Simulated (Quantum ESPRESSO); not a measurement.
## Pd (Palladium): heat capacity C_V against temperature, fitted and tested on a withheld row

System: Pd (Palladium), 1 Pd in the cell, space group Fm-3m. Cell as run: a = 2.784, b = 2.784, c = 2.784 Å, angles 60.0, 60.0, 60.0°, 1 atoms. From the study “Pd (Palladium): phonons and their coupling to the electrons”.

Method: DFT PBE, scalar-relativistic, plane waves, PseudoDojo norm-conserving pseudopotentials (Quantum ESPRESSO 7.5). Settings shared by all rows: cutoff 82 Ry, 16×16×16 k-mesh, Marzari-Vanderbilt occupations, smearing width 0.02 Ry, 4×4×4 q-mesh, acoustic sum rule “crystal”, DOS mesh 20×20×20. These are harmonic frequencies at zero temperature: anharmonic shifts and linewidths and thermal expansion are left out.

Harmonic thermodynamic functions per atom, summed over the density of states scaled to three modes an atom; melting is ignored.

Computed values, one withheld:

| temperature (K) | heat capacity C_V (J/mol-atom/K) |
| --- | --- |
| 0 | 0.00 |
| 50 | 8.50 |
| 100 | 17.84 |
| 200 | 22.80 |
| 300 | 23.95 |
| 400 | ? |
| 500 | 24.58 |
| 600 | 24.69 |
| 700 | 24.76 |
| 800 | 24.80 |
| 900 | 24.83 |
| 1000 | 24.85 |

In doubt: a PseudoDojo file used here is known to give poor structures and forces, which bears on pressures, cells, forces and phonons.

What heat capacity C_V should the row at temperature = 400 K hold? Fit a suitable law to the other rows.

**Law.** At high temperature the harmonic heat capacity approaches 3R as C_V = 3R (1 − Θ²/20T² + b/T⁴), a parabola in 1/T², with Θ the second-moment Debye temperature. Only rows above 0.85 × 3R are used. In symbols, C_V = c0 + c1 w + c2 w², w = 10⁴/T², with heat capacity C_V in J/mol-atom/K.

**Fit.** Least squares on 8 rows gives c0 = 24.9442, c1 = -9.2298 and c2 = 2.6102.

| temperature (K) | w | computed | fit | computed − fit |
| --- | --- | --- | --- | --- |
| 200 | 0.25 | 22.80 | 22.800 | 0.000 |
| 300 | 0.11111 | 23.95 | 23.951 | -0.001 |
| 500 | 0.04 | 24.58 | 24.579 | 0.001 |
| 600 | 0.027778 | 24.69 | 24.690 | 0.000 |
| 700 | 0.020408 | 24.76 | 24.757 | 0.003 |
| 800 | 0.015625 | 24.80 | 24.801 | -0.001 |
| 900 | 0.012346 | 24.83 | 24.831 | -0.001 |
| 1000 | 0.01 | 24.85 | 24.852 | -0.002 |

The intercept, 24.94, stands against 3R = 24.94 J/(mol K). From the linear term, Θ = √(−20 × 10⁴ c1 / c0) = 272 K.

**Prediction.** At temperature = 400 K, w = 0.0625, so the law predicts 24.378 J/mol-atom/K. The computed value is 24.38 J/mol-atom/K, within one unit of its last digit of the prediction. The row lies between fitted rows, so this is an interpolation. The miss is of the size of the rounding of the printed values.

Measured cost of this study's runs, whether or not they are used above (PBE, Pd, 1 atom, k-mesh 16×16×16, cutoff 82 Ry, q-mesh 4×4×4), on shared hosts:

| program | run | hardware | wall time |
| --- | --- | --- | --- |
| Quantum ESPRESSO's ph.x | phonons by linear response | 8 MPI ranks of Arm Neoverse V2 | 31 min |
| Quantum ESPRESSO's matdyn.x | phonon density of states, Eliashberg function | 1 thread of Arm Neoverse V2 | 27 s |

Each time is that of one step. Some steps read the files of earlier runs, which need not all be listed here.

[Hosts, paths, dates, database ids (printed as entryN), source tags and the programs' standing remarks are cut or masked in the printed files.]
